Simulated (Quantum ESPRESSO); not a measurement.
# MgS (Niningerite): electronic free energy of the static lattice less the lowest against volume, fitted and tested on a withheld row

System: MgS (Niningerite), 1 Mg and 1 S in the cell, space group Fm-3m. From the study “MgS (Niningerite): the optical phonon under strain”.

Method: DFT PBE, scalar-relativistic, plane waves, GBRV ultrasoft pseudopotentials (Quantum ESPRESSO 7.5). Settings shared by all rows: cutoff 55 Ry, 8×8×8 k-mesh, fixed occupations, SCF threshold 1.00e-12 Ry.

Each row is one run; the cell is scaled evenly and the fractional positions agree within 0.0002.

Results; the value marked ? is withheld (times on 4 MPI ranks of Intel Xeon Platinum 8375C at 2.90GHz (Ice Lake), shared host):

| volume (Å³/atom) | electronic free energy of the static lattice less the lowest (meV/atom) | time |
| --- | --- | --- |
| 16.787 | 16.72 | 5.2 s |
| 17.323 | 4.02 | 5.6 s |
| 17.858 | 0.00 | 5.7 s |
| 18.394 | ? | 5.6 s |
| 18.93 | 13.27 | 5.7 s |

Choose a law, fit it, and give the withheld electronic free energy of the static lattice less the lowest (volume = 18.394 Å³/atom).

**Law.** Energy against volume follows the Birch–Murnaghan form, which is a polynomial in the Eulerian strain: second order (which fixes B′ at 4), a parabola in t = (V/17.858)^(−2/3) − 1. In symbols, E = c0 + c1 t + c2 t², with electronic free energy of the static lattice less the lowest in meV/atom.

**Fit.** Least squares on 4 rows gives c0 = -0.0016723, c1 = 6.0646 and c2 = 9293.06.

| volume (Å³/atom) | t | computed | fit | computed − fit |
| --- | --- | --- | --- | --- |
| 16.787 | 0.042093 | 16.72 | 16.719 | 0.001 |
| 17.323 | 0.020485 | 4.02 | 4.022 | -0.002 |
| 17.858 | 0 | 0.00 | -0.002 | 0.002 |
| 18.93 | -0.038119 | 13.27 | 13.270 | 0.000 |

The slope vanishes at t = -3.26e-4, so the minimum lies at V = 17.858 × (1 + t)^(−3/2) = 17.87 Å³/atom. There B = V d²E/dV² = (4/9)(1 + t)² (d²E/dt²) / V = 74 GPa.

**Prediction.** At volume = 18.394 Å³/atom, t = -0.019522, so the law predicts 3.422 meV/atom. The computed value is 3.44 meV/atom, 0.018 above the prediction. The row lies between fitted rows, so this is an interpolation.

[Hosts, paths, dates, database ids (printed as entryN), source tags and the programs' standing remarks are cut or masked in the printed files.]
